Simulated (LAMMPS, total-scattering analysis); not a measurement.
## 72GeO2-3MnO-25Er2O3 (mol %): melt, cool and scatter

Aim: a model of 72GeO2-3MnO-25Er2O3 (mol %) on cooling, with the X-ray and neutron patterns it would give.

Method: classical molecular dynamics (LAMMPS) with the Morse and Coulomb pair potential with partial charges (Pedone, Malavasi, Menziani, Cormack and Segre, J. Phys. Chem. B 110, 11780 (2006)). Composition: Ge 20.8, Mn 0.8, Er 14.5, O 64.0 atom %; 800 atoms.

## The run

The step of 2 fs has to resolve the fastest vibration, that of the lightest atoms and stiffest bonds. The random start is relaxed with capped moves and melted at fixed volume, so that it is forgotten as far as a few ps allow. The hottest part of the cooling also runs at fixed volume, because an open network can foam at zero pressure; below that the barostat finds the density. Long-range Coulomb forces go by PPPM, as in the potential's fit.

in.lmp:

```
# melt and quench of 72GeO2-3MnO-25Er2O3 (mol %)
units metal
atom_style charge
boundary p p p
region box block 0 22.9613 0 22.9613 0 22.9613
create_box 4 box
mass 1 72.6300   # Ge
mass 2 54.9380   # Mn
mass 3 167.2590   # Er
mass 4 15.9990   # O
create_atoms 1 random 166 497 NULL overlap 1.5 maxtry 2000
create_atoms 2 random 6 504 NULL overlap 1.5 maxtry 2000
create_atoms 3 random 116 511 NULL overlap 1.5 maxtry 2000
create_atoms 4 random 512 518 NULL overlap 1.5 maxtry 2000
pair_style hybrid/overlay pedone 5.5 coul/long 8.0
pair_coeff * * coul/long
pair_coeff 1 4 pedone 0.158118 2.294230 2.261313 5   # Ge-O
pair_coeff 2 4 pedone 0.029658 1.997543 2.852075 3   # Mn-O
pair_coeff 3 4 pedone 0.040448 2.294078 2.837722 3   # Er-O
pair_coeff 4 4 pedone 0.042395 1.379316 3.618701 22   # O-O
set type 1 charge 2.4
set type 2 charge 1.2
set type 3 charge 1.8
set type 4 charge -1.2
kspace_style pppm 1.0e-4
neigh_modify delay 0 every 1 check yes
thermo_style custom step time temp pe press density
thermo_modify norm yes
timestep 0.002
thermo 100
minimize 1e-4 1e-4 200 2000
reset_timestep 0
velocity all create 3500 498 mom yes dist gaussian
fix lim all nve/limit 0.05
fix lan all langevin 3500 3500 0.2 499 zero yes
thermo 500
run 1000 post no
unfix lim
unfix lan
thermo 1333
fix md all nvt temp 3500 3500 0.2
run 4000 post no
unfix md
thermo 3250
fix md all nvt temp 3500 2200 0.2
run 6500 post no
unfix md
thermo 200
fix md all npt temp 2200 2000 0.2 iso 0 0 2
run 1000 post no
unfix md
thermo 1250
fix md all npt temp 2000 2000 0.2 iso 0 0 2
run 2500 post no
unfix md
print "== production at 2000 K"
dump d all custom 200 s0.traj id type xu yu zu
dump_modify d sort id format float %.3f
thermo 100
fix md all npt temp 2000 2000 0.2 iso 0 0 2
run 4000 post no
unfix md
undump d
[... 1 more blocks of the same form, at 1500 K ...]
thermo 1200
fix md all npt temp 1500 300 0.2 iso 0 0 2
run 6000 post no
unfix md
thermo 1250
fix md all npt temp 300 300 0.2 iso 0 0 2
run 2500 post no
unfix md
print "== production at 300 K"
dump d all custom 200 s2.traj id type xu yu zu
dump_modify d sort id format float %.3f
thermo 100
fix md all npt temp 300 300 0.2 iso 0 0 2
run 4000 post no
unfix md
undump d
```

```console
$ lmp -in in.lmp -log none -nocite
```

```text
[a thinned log: between the lines shown up to 5 are left out unmarked, longer gaps are marked]
LAMMPS (22 Jul 2025 - Update 4)
Created orthogonal box = (0 0 0) to (22.9613 22.9613 22.9613)
Created 166 atoms
Created 6 atoms
Created 116 atoms
Created 512 atoms
PPPM initialization ...
  G vector (1/distance) = 0.37751854
  grid = 24 24 24
  estimated relative force accuracy = 7.2694181e-05
   Step          Time           Temp          PotEng         Press         Density
         0   0              0              0.8031127      800265.74      5.4840273
       100   0.2            0             -14.10962      -12964.896      5.4840273
       107   0.214          0             -14.12346      -14974.557      5.4840273
     0.803112702101772  -14.1220734968292  -14.1234603878993
[... 8 lines left out ...]
      1000   2              2051.3912     -13.942908      14496.667      5.4840273
[... 8 lines left out ...]
      9750   19.5           2609.6514     -13.868247      3076.9449      5.4840273
[... 8 lines left out ...]
     12400   24.8           2024.2815     -13.960226     -3964.6475      5.3165649
[... 7 lines left out ...]
== production at 2000 K (one thermo line in eight is kept)
   Step          Time           Temp          PotEng         Press         Density
[... 8 lines left out ...]
     19000   38             2001.7129     -13.993431      2298.6716      5.323193
[... 8 lines left out ...]
     22500   45             1493.2826     -14.080627      3644.0139      5.4180552
== production at 1500 K (one thermo line in eight is kept)
     26400   52.8           1527.0098     -14.089512     -2375.7047      5.4304561
[... 8 lines left out ...]
     32400   64.8           646.70514     -14.229345      3955.8702      5.6558282
[... 7 lines left out ...]
     36500   73             307.38703     -14.278854     -911.13332      5.7078239
Loop time of 10.0905 s on 1 MPI rank(s) for 2500 steps with 800 atoms
== production at 300 K (one thermo line in eight is kept)
   Step          Time           Temp          PotEng         Press         Density
     36500   73             307.38703     -14.278854     -910.96293      5.7078239
     37300   74.6           303.54318     -14.27699      -2932.4166      5.6965012
     38100   76.2           307.12177     -14.277678      1487.8369      5.7157558
     38900   77.8           299.36121     -14.27932       1962.902       5.7180378
     39700   79.4           295.4567      -14.277364      673.24664      5.703182
     40500   81             296.95495     -14.275328     -3047.0778      5.6636989
Loop time of 16.199 s on 1 MPI rank(s) for 4000 steps with 800 atoms
```

Run time: 2.6 min on 1 thread of Arm Neoverse V2, on a shared host, peak memory 0.1 GiB.

## Analysis

S(Q) is the Faber–Ziman total, Σ ci cj fi fj (Sij − 1)/⟨f⟩² + 1. Below 4 Å⁻¹ the partials are summed on the cell's own reciprocal vectors (from 0.27 Å⁻¹) and folded with a Gaussian of σ = 0.07 Å⁻¹; above it they are transforms of g(r) out to 11.6 Å, tapered over the last 40 %. X-rays take neutral-atom form factors, neutrons coherent lengths (Ge 8.185, Mn -3.75, Er 7.79, O 5.8037 fm). Absorption by Er is ignored. G(r) = 4πrρ₀[g(r) − 1] carries the resolution of a Lorch-windowed transform up to 18 Å⁻¹. The patterns are simulated, not measured. The potential has fixed partial charges and no three-body term, so angles and changes of cation coordination with composition are its weak points, and some glasses come out too dense. Each stop is averaged over 20 or 21 frames.

```
T (K)    state  density (g/cm³)  first clear X-ray maximum (Å⁻¹)  its height (X-ray)  first clear neutron maximum (Å⁻¹)  its height (neutron)  Ge–O (Å)  O around Ge  Mn–O (Å)  O on one former (%)      held  D over the elements, rough (10⁻⁹ m²/s)
 2000  viscous            5.282                             2.08                1.93                               1.84                  1.08      1.72         4.17      2.15                 51.8  pressure                            0.41 to 0.76
 1500  viscous            5.459                             2.13                2.26                               1.88                  1.11      1.72         4.14      2.13                 54.9  pressure                           0.098 to 0.73
  300    rigid            5.704                             2.19                2.35                               1.90                  1.09      1.72         4.16      2.12                 54.7  pressure                                       -
```

X-ray S(Q):

```
Q (Å⁻¹)  2000 K  1500 K  300 K
    0.8   -0.48   -0.51  -0.54
    1.1   -0.50   -0.54  -0.57
    1.4   -0.19   -0.22  -0.31
    1.7    0.84    0.68   0.61
    2.0    1.85    1.88   1.66
    2.3    1.46    1.57   2.12
    2.6    0.44    0.44   0.29
    2.9    0.48    0.43   0.31
    3.2    0.78    0.76   0.70
    3.5    1.13    1.05   1.03
    3.8    1.33    1.36   1.36
    4.1    1.34    1.36   1.54
    4.4    1.02    1.03   0.99
    4.7    0.81    0.76   0.65
    5.0    0.85    0.81   0.75
    5.3    0.98    0.97   0.98
    5.6    1.08    1.11   1.13
    5.9    1.08    1.12   1.17
    6.2    0.99    1.02   1.06
    6.5    0.96    0.92   0.91
    6.8    0.95    0.93   0.89
    7.1    0.98    0.97   0.95
    7.4    1.00    1.01   0.99
    7.7    1.00    1.03   1.03
    8.0    1.02    1.02   1.04
    8.3    1.02    1.01   1.01
    8.6    1.03    1.01   1.03
    8.9    1.01    1.03   1.02
```

At 300 K the maxima of S(Q), Q in Å⁻¹ (height), are X-ray: 2.19 (2.35), 3.96 (1.77), 5.88 (1.17), 7.86 (1.04); neutron: 1.90 (1.09), 4.37 (1.19), 8.56 (1.08), 11.79 (1.12). Its shells:

```csv
pair,first peak (Å),g there,first minimum (Å),g there,neighbours,X-ray weight (f = Z),neutron weight
Ge–O,1.72,18.2,2.18,0.07,"4.2 O per Ge, 1.3 Ge per O",0.14,0.30
Mn–O,2.12,6.0,2.92,0.39,"5.0 O per Mn, 0.1 Mn per O",0.00,0.00
Er–O,2.25,7.5,2.92,0.23,"5.9 O per Er, 1.3 Er per O",0.21,0.20
O–O,2.80,3.0,4.08,0.61,11.7,0.06,0.33
Mn–Er,3.23,3.6,4.46,0.23,"3.5 Er per Mn, 0.2 Mn per Er",0.01,0.00
Ge–Ge,3.36,3.9,3.72,0.41,2.6,0.09,0.07
Ge–Mn,3.36,4.6,3.90,0.94,"0.2 Mn per Ge, 4.4 Ge per Mn",0.01,0.00
Er–Er,3.37,3.0,4.66,0.32,4.3,0.20,0.03
Ge–Er,3.63,3.5,4.22,0.40,"3.6 Er per Ge, 5.2 Ge per Er",0.28,0.09
```

Bonded neighbours (only these pairs count: cutoffs Ge–O 2.18 Å, Mn–O 2.92 Å, Er–O 2.92 Å): Ge: 4 85 %, 5 15 %; Mn: 3 8.3 %, 4 21 %, 5 54 %, 6 17 %; Er: 4 0.6 %, 5 22 %, 6 61 %, 7 17 %; O: 2 35 %, 3 55 %, 4 9.7 %. For Mn–O g doesn't fall to zero at the cutoff, so those shares hang on where it is put. Bridging oxygens per network former of four or fewer bonds: Ge: Q0 1.4 %, Q1 22 %, Q2 35 %, Q3 30 %, Q4 11 %. Oxygen by network formers bound (Si, B, P, Ge and Al count): none 5.4 %, one 55 %, two 40 %. O–Ge–O peak at 110°, Ge–O–Ge peak at 136° and O–Mn–O peak at 88°. These counts come from 4 frames.

The tapered transform alone would put 2.28 at the X-ray maximum of 2.19 Å⁻¹, where the reciprocal vectors give 2.35; the two routes agree.

**Reading.** From 2000 to 300 K the sample goes from a slowly flowing liquid to rigid on the time of the run, and the density goes from 5.282 to 5.704 g/cm³. The first Ge–O shell holds 4.2 O at 1.72 Å, and g falls to nearly zero behind it. The first Mn–O shell holds 5.0 O at 2.12 Å. Anions around each cation, with the position of the first peak: Er 5.9 (Er–O 2.25 Å, to 2.92 Å), Mn 5.0 (Mn–O 2.12 Å, to 2.92 Å) and Ge 4.2 (Ge–O 1.72 Å, to 2.18 Å). The weights that differ most between the probes (X-ray, neutron): O–O 0.06 and 0.33, Ge–Er 0.28 and 0.09 and Er–Er 0.20 and 0.03. The first neutron maximum, at 1.90 Å⁻¹, has Q r₁ = 3.3, far below the 7.7 of dense packing: it marks order on a period of 3.3 Å, between structural units. The quench is many orders of magnitude faster than melt spinning, so the glass is little relaxed.

[Logs are printed without paths, hosts, clocks, repeated set-up lines and the standing remarks that a program may print on its own settings, such as how far it seeks lower states.]
